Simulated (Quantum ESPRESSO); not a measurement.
# GaP (F-43m): converging a phonon run, part 5 of 7

Wanted: convergence of the phonon frequencies of GaP (F-43m).

Quantum ESPRESSO 7.5; DFT LDA, scalar-relativistic, plane waves, PseudoDojo norm-conserving pseudopotentials.

So far. Step 19 (The series together: ecutwfc): The loosest runs are far off; in its optical modes the run next to the reference lies 0.02 cm⁻¹ from it. Step 30 (Linear response at Γ, k mesh 12×12×12): The highest optical mode without the LO-TO term lies at 365.2 cm⁻¹, -0.1 from the run before. The relaxed cell has a = 5.387 Å (conventional setting).

## Step 32: Linear response at Γ, k mesh 16×16×16

It starts from a fresh copy of the ground state of step 31.

Input file ph.in:

```
phonons
&inputph
   prefix = 'x'
   outdir = './tmp'
   fildyn = 's.dyn'
   tr2_ph = 1.0d-18
   epsil = .true.
/
0.000000000000 0.000000000000 0.000000000000
```

Command:

```console
> OMP_NUM_THREADS=1 mpirun -n 8 ph.x -nk 8 -in ph.in > ph.out
```

What it wrote:

```text
[banners, grids, parts of the stress and lines that vanish by symmetry left out]
[banner, memory and clock lines left out]
Program PHONON v.7.5

[...]
Exchange-correlation= PW
                           (   1   4   0   0   0   0   0)
[...]
kinetic-energy cut-off    =      80.0000  Ry
     charge density cut-off    =     320.0000  Ry
     convergence threshold     =      1.0E-18
[...]
Exchange-correlation= PW
                           (   1   4   0   0   0   0   0)
[...]
q = (   0.0000000   0.0000000   0.0000000 )
     25 Sym.Ops. (with q -> -q+G )
     G cutoff =  840.1094  (  25605 G-vectors)     FFT grid: ( 45, 45, 45)
     number of k points=   145
[...]
Mode symmetry, T_d (-43m)  point group:
[...]
Dielectric constant
[...]
End of electric fields calculation
          Dielectric constant in cartesian axis
          (      10.690957798       0.000000000       0.000000000 )
[...]
Ey  (        0.00000        2.04583       -0.00000 )
      Ez  (        0.00000       -0.00000        2.04583 )
           atom    2  P     Mean Z*:       -2.04714
      Ex  (       -2.04714       -0.00000       -0.00000 )
      Ey  (       -0.00000       -2.04714       -0.00000 )
      Ez  (        0.00000       -0.00000       -2.04714 )
          Effective charges Sum: Mean:       -0.00132
[...]
Effective charges (d Force / dE) in cartesian axis with asr applied:
           atom    1  Ga    Mean Z*:        2.04649
[...]
atom    2  P     Mean Z*:       -2.04649
[...]
q = (    0.000000000   0.000000000   0.000000000 )
[...]
freq (    1) =       0.080502 [THz] =       2.685261 [cm-1]
     freq (    2) =       0.080502 [THz] =       2.685261 [cm-1]
     freq (    3) =       0.080502 [THz] =       2.685261 [cm-1]
     freq (    4) =      10.947248 [THz] =     365.160877 [cm-1]
     freq (    5) =      10.947248 [THz] =     365.160877 [cm-1]
     freq (    6) =      10.947248 [THz] =     365.160877 [cm-1]
[...]
Mode symmetry, T_d (-43m)  point group:
     freq (   1-   3) =          2.7  [cm-1]   --> T_2  G_15 P_4   I+R
     freq (   4-   6) =        365.2  [cm-1]   --> T_2  G_15 P_4   I+R
```

Elapsed: 9 min, on 8 MPI ranks of Intel Xeon at 2.70GHz, shared host; 72 min of CPU time.

The highest optical mode without the LO-TO term lies at 365.2 cm⁻¹, +0.0 from the run before.

## Step 33: The series together: k divisions

No sum rule. Series, by row:

```csv
k divisions (longest),mode 1 (cm⁻¹),mode 2 (cm⁻¹),mode 3 (cm⁻¹),mode 4 (cm⁻¹),mode 5 (cm⁻¹),mode 6 (cm⁻¹),mean ε∞,pressure (GPa),CPU time (s)
2,2.38,2.38,2.38,381.6,381.6,381.6,63.97,7.28,268.9
3,1.49,1.49,1.49,371.8,371.8,371.8,30.93,1.64,277
4,1.89,1.89,1.89,367.8,367.8,367.8,20.27,0.43,460.2
6,1.97,1.97,1.97,365.6,365.6,365.6,13.44,0.01,714.4
8,3.29,3.29,3.29,365.3,365.3,365.3,11.59,-0.02,1005
12,-2.3,-2.3,-2.3,365.2,365.2,365.2,10.79,-0.02,2296
16,2.69,2.69,2.69,365.2,365.2,365.2,10.69,-0.02,4528
```

Shifts of the modes along the series. Table of frequency less that of the tightest run, optical mode 1 by k divisions:

```csv
k divisions,"frequency less that of the tightest run, optical mode 1 (cm⁻¹)"
2.00,16.4
3.00,6.6
4.00,2.68
6.00,0.48
8.00,0.12
12.00,0
16.00,0
```

The optical modes lie up to 16.4 cm⁻¹ from the reference run of the series, and 0.00 cm⁻¹ in the run next to it. These are the frequencies of ph.x before the sum rule.

## Step 34: Ground state, ecutrho 320 Ry

Input file scf.in:

```
&control
   calculation = 'scf'
   prefix = 'x'
   outdir = './tmp'
   pseudo_dir = './pseudo'
   tprnfor = .true.
   tstress = .true.
/
&system
   ibrav = 2
   celldm(1) = 10.18058646
   nat = 2
   ntyp = 2
   ecutwfc = 80.0
   occupations = 'fixed'
   nbnd = 11
/
&electrons
   conv_thr = 1.0d-12
   mixing_beta = 0.7
   electron_maxstep = 100
/
ATOMIC_SPECIES
 Ga     69.7230  Ga.upf
 P      30.9738  P.upf
ATOMIC_POSITIONS crystal
 Ga     0.000000000   0.000000000   0.000000000
 P      0.250000000   0.250000000   0.250000000
K_POINTS automatic
 12 12 12 0 0 0
```

Command:

```console
> OMP_NUM_THREADS=1 mpirun -n 8 pw.x -nk 8 -in scf.in > scf.out
```

What it wrote:

```text
[banners, grids, parts of the stress and lines that vanish by symmetry left out]
[banner, memory and clock lines left out]
Program PWSCF v.7.5

[...]
kinetic-energy cutoff     =      80.0000  Ry
     charge density cutoff     =     320.0000  Ry
     scf convergence threshold =      1.0E-12
[...]
Exchange-correlation= SLA  PW   NOGX NOGC
                           (   1   4   0   0   0   0   0)
[...]
24 Sym. Ops. (no inversion) found
[...]
number of k points=    72
[...]
End of self-consistent calculation
[...]
highest occupied, lowest unoccupied level (ev):     7.8245    9.2173
!    total energy              =    -166.69887523 Ry
[...]
convergence has been achieved in   9 iterations
[...]
atom    1 type  1   force =     0.00000000   -0.00000000    0.00000000
     atom    2 type  2   force =     0.00000000   -0.00000000    0.00000000
     Total force =     0.000000     Total SCF correction =     0.000000
[...]
total   stress  (Ry/bohr**3)                   (kbar)     P=       -0.19
[...]
XML data file, charge density, pseudopotentials, collected wavefunctions
```

Run time: 12 s. Hardware: 8 MPI ranks.

## Step 35: Zone-centre response, ecutrho 320 Ry

The density cutoff sets the real-space grid. Four times the wave cutoff is exact for the density of norm-conserving files; finer grids help exchange and correlation, core corrections and augmentation charges.

It starts from a fresh copy of the ground state of step 34.

ph.in is that of step 32.

Command:

```console
> OMP_NUM_THREADS=1 mpirun -n 8 ph.x -nk 8 -in ph.in > ph.out
```

What it wrote:

```text
[banners, grids, parts of the stress and lines that vanish by symmetry left out]
[banner, memory and clock lines left out]
Program PHONON v.7.5

[...]
Exchange-correlation= PW
                           (   1   4   0   0   0   0   0)
[...]
kinetic-energy cut-off    =      80.0000  Ry
     charge density cut-off    =     320.0000  Ry
     convergence threshold     =      1.0E-18
[...]
Exchange-correlation= PW
                           (   1   4   0   0   0   0   0)
[...]
q = (   0.0000000   0.0000000   0.0000000 )
     25 Sym.Ops. (with q -> -q+G )
     G cutoff =  840.1094  (  25605 G-vectors)     FFT grid: ( 45, 45, 45)
     number of k points=    72
[...]
Mode symmetry, T_d (-43m)  point group:
[...]
Dielectric constant
[...]
End of electric fields calculation
          Dielectric constant in cartesian axis
          (      10.790166751       0.000000000      -0.000000000 )
          (       0.000000000      10.790166751      -0.000000000 )
          (       0.000000000       0.000000000      10.790166751 )
          Effective charges (d Force / dE) in cartesian axis without acoustic sum rule applied (asr)
           atom    1  Ga    Mean Z*:        2.04569
      Ex  (        2.04569        0.00000        0.00000 )
      Ey  (        0.00000        2.04569       -0.00000 )
      Ez  (        0.00000       -0.00000        2.04569 )
           atom    2  P     Mean Z*:       -2.05630
      Ex  (       -2.05630       -0.00000        0.00000 )
      Ey  (       -0.00000       -2.05630       -0.00000 )
      Ez  (        0.00000       -0.00000       -2.05630 )
          Effective charges Sum: Mean:       -0.01061
[...]
Effective charges (d Force / dE) in cartesian axis with asr applied:
           atom    1  Ga    Mean Z*:        2.05099
[...]
atom    2  P     Mean Z*:       -2.05099
[...]
Representation #   1 modes #   1   2   3
[...]
End of self-consistent calculation
     Convergence has been achieved
     Representation #   2 modes #   4   5   6
[...]
iter #   1   av.it.:  11.7
      thresh= 1.000E-02 alpha_mix =  0.700 |ddv_scf|^2 =  3.171E-06
```

The job ended after 3.4 min (8 MPI ranks).

The run was cut off at its time limit.

## Step 36: Self-consistent run for the response, ecutrho 480 Ry

Edit scf.in of step 34 so:

```diff
@@ -14,2 +14,3 @@
    ecutwfc = 80.0
+   ecutrho = 480.0
    occupations = 'fixed'
```

Command:

```console
> OMP_NUM_THREADS=1 mpirun -n 8 pw.x -nk 8 -in scf.in > scf.out
```

What it wrote:

```text
[banners, grids, parts of the stress and lines that vanish by symmetry left out]
[banner, memory and clock lines left out]
Program PWSCF v.7.5

[...]
kinetic-energy cutoff     =      80.0000  Ry
     charge density cutoff     =     480.0000  Ry
     scf convergence threshold =      1.0E-12
[...]
Exchange-correlation= SLA  PW   NOGX NOGC
                           (   1   4   0   0   0   0   0)
[...]
24 Sym. Ops. (no inversion) found
[...]
number of k points=    72
[...]
End of self-consistent calculation
[...]
highest occupied, lowest unoccupied level (ev):     7.8245    9.2173
!    total energy              =    -166.69887523 Ry
[...]
convergence has been achieved in   9 iterations
[...]
atom    1 type  1   force =     0.00000000    0.00000000    0.00000000
     atom    2 type  2   force =     0.00000000    0.00000000    0.00000000
     Total force =     0.000000     Total SCF correction =     0.000000
[...]
total   stress  (Ry/bohr**3)                   (kbar)     P=       -0.19
[...]
XML data file, charge density, pseudopotentials, collected wavefunctions
```

Run time: 12 s. Hardware: 8 MPI ranks; 95 s of CPU time.

## Step 37: Zone-centre response, ecutrho 480 Ry

It starts from a fresh copy of the ground state of step 36.

ph.in is that of step 35.

Command:

```console
> OMP_NUM_THREADS=1 mpirun -n 8 ph.x -nk 8 -in ph.in > ph.out
```

What it wrote:

```text
[banners, grids, parts of the stress and lines that vanish by symmetry left out]
[banner, memory and clock lines left out]
Program PHONON v.7.5

[...]
Exchange-correlation= PW
                           (   1   4   0   0   0   0   0)
[...]
kinetic-energy cut-off    =      80.0000  Ry
     charge density cut-off    =     480.0000  Ry
     convergence threshold     =      1.0E-18
[...]
Exchange-correlation= PW
                           (   1   4   0   0   0   0   0)
[...]
q = (   0.0000000   0.0000000   0.0000000 )
     25 Sym.Ops. (with q -> -q+G )
     G cutoff = 1260.1641  (  47183 G-vectors)     FFT grid: ( 54, 54, 54)
     G cutoff =  840.1094  (  25605 G-vectors)  smooth grid: ( 45, 45, 45)
     number of k points=    72
[...]
Mode symmetry, T_d (-43m)  point group:
[...]
Dielectric constant
[...]
End of electric fields calculation
          Dielectric constant in cartesian axis
          (      10.790166752       0.000000000       0.000000000 )
          (      -0.000000000      10.790166752      -0.000000000 )
          (      -0.000000000       0.000000000      10.790166752 )
          Effective charges (d Force / dE) in cartesian axis without acoustic sum rule applied (asr)
           atom    1  Ga    Mean Z*:        2.04569
      Ex  (        2.04569       -0.00000       -0.00000 )
      Ey  (       -0.00000        2.04569       -0.00000 )
      Ez  (       -0.00000       -0.00000        2.04569 )
           atom    2  P     Mean Z*:       -2.05630
      Ex  (       -2.05630       -0.00000        0.00000 )
      Ey  (       -0.00000       -2.05630       -0.00000 )
      Ez  (        0.00000       -0.00000       -2.05630 )
          Effective charges Sum: Mean:       -0.01061
[...]
Effective charges (d Force / dE) in cartesian axis with asr applied:
           atom    1  Ga    Mean Z*:        2.05099
[...]
atom    2  P     Mean Z*:       -2.05099
[...]
Representation #   1 modes #   1   2   3
[...]
End of self-consistent calculation
     Convergence has been achieved
     Representation #   2 modes #   4   5   6
[...]
[... iterations left out ...]
      iter #   6   av.it.:  17.7
      thresh= 3.622E-08 alpha_mix =  0.700 |ddv_scf|^2 =  2.915E-15
```

The job ended after 3.9 min (8 MPI ranks).

The run was cut off at its time limit.

## Step 38: Ground state, ecutrho 640 Ry

Edit scf.in of step 36 so:

```diff
@@ -14,3 +14,3 @@
    ecutwfc = 80.0
-   ecutrho = 480.0
+   ecutrho = 640.0
    occupations = 'fixed'
```

Command:

```console
> OMP_NUM_THREADS=1 mpirun -n 8 pw.x -nk 8 -in scf.in > scf.out
```

What it wrote:

```text
[banners, grids, parts of the stress and lines that vanish by symmetry left out]
[banner, memory and clock lines left out]
Program PWSCF v.7.5

[...]
kinetic-energy cutoff     =      80.0000  Ry
     charge density cutoff     =     640.0000  Ry
     scf convergence threshold =      1.0E-12
[...]
Exchange-correlation= SLA  PW   NOGX NOGC
                           (   1   4   0   0   0   0   0)
[...]
24 Sym. Ops. (no inversion) found
[...]
number of k points=    72
[...]
End of self-consistent calculation
[...]
highest occupied, lowest unoccupied level (ev):     7.8245    9.2173
!    total energy              =    -166.69887523 Ry
[...]
convergence has been achieved in   9 iterations
[...]
atom    1 type  1   force =     0.00000000   -0.00000000    0.00000000
     atom    2 type  2   force =    -0.00000000    0.00000000    0.00000000
     Total force =     0.000000     Total SCF correction =     0.000000
[...]
total   stress  (Ry/bohr**3)                   (kbar)     P=       -0.19
[...]
XML data file, charge density, pseudopotentials, collected wavefunctions
```

The job ended after 11 s (8 MPI ranks; 86 s of CPU time).

## Step 39: Linear response at Γ, ecutrho 640 Ry

It starts from a fresh copy of the ground state of step 38.

ph.in is that of step 37.

Command:

```console
> OMP_NUM_THREADS=1 mpirun -n 8 ph.x -nk 8 -in ph.in > ph.out
```

What it wrote:

```text
[banners, grids, parts of the stress and lines that vanish by symmetry left out]
[banner, memory and clock lines left out]
Program PHONON v.7.5

[...]
Exchange-correlation= PW
                           (   1   4   0   0   0   0   0)
[...]
kinetic-energy cut-off    =      80.0000  Ry
     charge density cut-off    =     640.0000  Ry
     convergence threshold     =      1.0E-18
[...]
Exchange-correlation= PW
                           (   1   4   0   0   0   0   0)
[...]
q = (   0.0000000   0.0000000   0.0000000 )
     25 Sym.Ops. (with q -> -q+G )
     G cutoff = 1680.2188  (  72017 G-vectors)     FFT grid: ( 60, 60, 60)
     G cutoff =  840.1094  (  25605 G-vectors)  smooth grid: ( 45, 45, 45)
     number of k points=    72
[...]
Mode symmetry, T_d (-43m)  point group:
[...]
Dielectric constant
[...]
End of electric fields calculation
          Dielectric constant in cartesian axis
[...]
Ey  (        0.00000        2.04569        0.00000 )
      Ez  (        0.00000        0.00000        2.04569 )
           atom    2  P     Mean Z*:       -2.05630
      Ex  (       -2.05630        0.00000       -0.00000 )
      Ey  (        0.00000       -2.05630        0.00000 )
      Ez  (       -0.00000        0.00000       -2.05630 )
          Effective charges Sum: Mean:       -0.01061
[...]
Effective charges (d Force / dE) in cartesian axis with asr applied:
           atom    1  Ga    Mean Z*:        2.05099
[...]
atom    2  P     Mean Z*:       -2.05099
[...]
q = (    0.000000000   0.000000000   0.000000000 )
[...]
freq (    1) =      -0.068982 [THz] =      -2.300984 [cm-1]
     freq (    2) =      -0.068982 [THz] =      -2.300984 [cm-1]
     freq (    3) =      -0.068982 [THz] =      -2.300984 [cm-1]
     freq (    4) =      10.947369 [THz] =     365.164914 [cm-1]
     freq (    5) =      10.947369 [THz] =     365.164914 [cm-1]
     freq (    6) =      10.947369 [THz] =     365.164914 [cm-1]
[...]
Mode symmetry, T_d (-43m)  point group:
     freq (   1-   3) =         -2.3  [cm-1]   --> T_2  G_15 P_4   I+R
     freq (   4-   6) =        365.2  [cm-1]   --> T_2  G_15 P_4   I+R
```

Wall time 3.9 min (8 MPI ranks); 31 min of CPU time.

The highest optical mode without the LO-TO term lies at 365.2 cm⁻¹.

## Step 40: Self-consistent run for the response, ecutrho 800 Ry

Edit scf.in of step 38 so:

```diff
@@ -14,3 +14,3 @@
    ecutwfc = 80.0
-   ecutrho = 640.0
+   ecutrho = 800.0
    occupations = 'fixed'
```

Command:

```console
> OMP_NUM_THREADS=1 mpirun -n 8 pw.x -nk 8 -in scf.in > scf.out
```

What it wrote:

```text
[banners, grids, parts of the stress and lines that vanish by symmetry left out]
[banner, memory and clock lines left out]
Program PWSCF v.7.5

[...]
kinetic-energy cutoff     =      80.0000  Ry
     charge density cutoff     =     800.0000  Ry
     scf convergence threshold =      1.0E-12
[...]
Exchange-correlation= SLA  PW   NOGX NOGC
                           (   1   4   0   0   0   0   0)
[...]
24 Sym. Ops. (no inversion) found
[...]
number of k points=    72
[...]
End of self-consistent calculation
[...]
highest occupied, lowest unoccupied level (ev):     7.8245    9.2173
!    total energy              =    -166.69887523 Ry
[...]
convergence has been achieved in   9 iterations
[...]
atom    1 type  1   force =     0.00000000    0.00000000    0.00000000
     atom    2 type  2   force =    -0.00000000    0.00000000   -0.00000000
     Total force =     0.000000     Total SCF correction =     0.000000
[...]
total   stress  (Ry/bohr**3)                   (kbar)     P=       -0.19
[...]
XML data file, charge density, pseudopotentials, collected wavefunctions
```

Wall time 13 s (8 MPI ranks).

## Step 41: Zone-centre response, ecutrho 800 Ry

It starts from a fresh copy of the ground state of step 40.

ph.in is that of step 39.

Command:

```console
> OMP_NUM_THREADS=1 mpirun -n 8 ph.x -nk 8 -in ph.in > ph.out
```

What it wrote:

```text
[banners, grids, parts of the stress and lines that vanish by symmetry left out]
[banner, memory and clock lines left out]
Program PHONON v.7.5

[...]
Exchange-correlation= PW
                           (   1   4   0   0   0   0   0)
[...]
kinetic-energy cut-off    =      80.0000  Ry
     charge density cut-off    =     800.0000  Ry
     convergence threshold     =      1.0E-18
[...]
Exchange-correlation= PW
                           (   1   4   0   0   0   0   0)
[...]
q = (   0.0000000   0.0000000   0.0000000 )
     25 Sym.Ops. (with q -> -q+G )
     G cutoff = 2100.2735  ( 101189 G-vectors)     FFT grid: ( 72, 72, 72)
     G cutoff =  840.1094  (  25605 G-vectors)  smooth grid: ( 45, 45, 45)
     number of k points=    72
[...]
Mode symmetry, T_d (-43m)  point group:
[...]
Dielectric constant
[...]
End of electric fields calculation
          Dielectric constant in cartesian axis
[...]
Ey  (        0.00000        2.04569        0.00000 )
      Ez  (        0.00000        0.00000        2.04569 )
           atom    2  P     Mean Z*:       -2.05630
      Ex  (       -2.05630        0.00000        0.00000 )
      Ey  (        0.00000       -2.05630        0.00000 )
      Ez  (        0.00000        0.00000       -2.05630 )
          Effective charges Sum: Mean:       -0.01061
[...]
Effective charges (d Force / dE) in cartesian axis with asr applied:
           atom    1  Ga    Mean Z*:        2.05099
[...]
atom    2  P     Mean Z*:       -2.05099
[...]
q = (    0.000000000   0.000000000   0.000000000 )
[...]
freq (    1) =      -0.042968 [THz] =      -1.433266 [cm-1]
     freq (    2) =      -0.042968 [THz] =      -1.433266 [cm-1]
     freq (    3) =      -0.042968 [THz] =      -1.433266 [cm-1]
     freq (    4) =      10.947407 [THz] =     365.166177 [cm-1]
     freq (    5) =      10.947407 [THz] =     365.166177 [cm-1]
     freq (    6) =      10.947407 [THz] =     365.166177 [cm-1]
[...]
Mode symmetry, T_d (-43m)  point group:
     freq (   1-   3) =         -1.4  [cm-1]   --> T_2  G_15 P_4   I+R
     freq (   4-   6) =        365.2  [cm-1]   --> T_2  G_15 P_4   I+R
```

The job ended after 4.4 min (8 MPI ranks).

The highest optical mode without the LO-TO term lies at 365.2 cm⁻¹, +0.0 from the run before.

## Step 42: Ground state, ecutrho 960 Ry

Edit scf.in of step 40 so:

```diff
@@ -14,3 +14,3 @@
    ecutwfc = 80.0
-   ecutrho = 800.0
+   ecutrho = 960.0
    occupations = 'fixed'
```

Command:

```console
> OMP_NUM_THREADS=1 mpirun -n 8 pw.x -nk 8 -in scf.in > scf.out
```

What it wrote:

```text
[banners, grids, parts of the stress and lines that vanish by symmetry left out]
[banner, memory and clock lines left out]
Program PWSCF v.7.5

[...]
kinetic-energy cutoff     =      80.0000  Ry
     charge density cutoff     =     960.0000  Ry
     scf convergence threshold =      1.0E-12
[...]
Exchange-correlation= SLA  PW   NOGX NOGC
                           (   1   4   0   0   0   0   0)
[...]
24 Sym. Ops. (no inversion) found
[...]
number of k points=    72
[...]
End of self-consistent calculation
[...]
highest occupied, lowest unoccupied level (ev):     7.8245    9.2173
!    total energy              =    -166.69887523 Ry
[...]
convergence has been achieved in   9 iterations
[...]
atom    1 type  1   force =     0.00000000    0.00000000    0.00000000
     atom    2 type  2   force =    -0.00000000    0.00000000    0.00000000
     Total force =     0.000000     Total SCF correction =     0.000000
[...]
total   stress  (Ry/bohr**3)                   (kbar)     P=       -0.19
[...]
XML data file, charge density, pseudopotentials, collected wavefunctions
```

The job ended after 19 s (8 MPI ranks; 2.5 min of CPU time).

[end of part 5 of 7]

[Host names and launcher messages were left out of these logs when they were recorded.]

[Logs are printed without paths, hosts, clocks, repeated set-up lines and the standing remarks that a program may print on its own settings, such as how far it seeks lower states.]

[Hosts, paths, dates, database ids (printed as entryN), source tags and the programs' standing remarks are cut or masked in the printed files.]
